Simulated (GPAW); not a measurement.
# Calculated records

```cif
data_gan
_symmetry_space_group_name_H-M 'P6_3mc'
_symmetry_Int_Tables_number 186
_cell_length_a 3.1800
_cell_length_b 3.1800
_cell_length_c 5.1660
_cell_angle_alpha 90.000
_cell_angle_beta 90.000
_cell_angle_gamma 120.000
_cell_volume 45.24
loop_
_atom_site_label
_atom_site_type_symbol
_atom_site_symmetry_multiplicity
_atom_site_Wyckoff_symbol
_atom_site_fract_x
_atom_site_fract_y
_atom_site_fract_z
_atom_site_occupancy
Ga1 Ga 2 b 0.66667 0.33333 0.50000 1
N1 N 2 b 0.66667 0.33333 0.87500 1
_calc_subject 'How GaN absorbs and reflects light'
_calc_method 'DFT, LDA, plane-wave PAW (GPAW data sets), scalar-relativistic, RPA, optical limit (and 2 further levels or steps)'
_calc_program 'GPAW 26.7.0'
_calc_settings_of_one_run 'response mesh 12×12×6, line width 0.15 eV, local field cutoff 50 eV, cutoff 450 eV, RPA kernel'
_calc_cost '3 runs, 63 s in all on 1 thread of Arm Neoverse V2, shared host (the runs of this entry)'
_calc_notes 'The database entry behind the starting cell differs from later determinations by our own check (about 0.3 % short, ideal inner coordinate). Excitons and phonon-assisted transitions are missing; LDA gaps are as a rule too small, which pulls the onset down and ε∞ up. Distinct maxima of Im ε, read by a parabola through the highest points, lie at 5.80 eV (6.8), 6.31 eV (8.1), 7.12 eV (7.0) and 7.78 eV (6.9) for E ∥ x.'
_calc_electronic_dielectric_constant_eps_infinity_mean_over_x_y_and_z_by_symmetry_where_fewer_were_run_rpa '5.76'
_calc_main_peak_of_im_epsilon_first_axis '6.31 eV'
```

[Machine, clock and banner lines and Python warnings are left out of the logs.]

[Logs are printed without paths, hosts, clocks, repeated set-up lines and the standing remarks that a program may print on its own settings, such as how far it seeks lower states.]

[Hosts, paths, dates, database ids (printed as entryN), source tags and the programs' standing remarks are cut or masked in the printed files.]
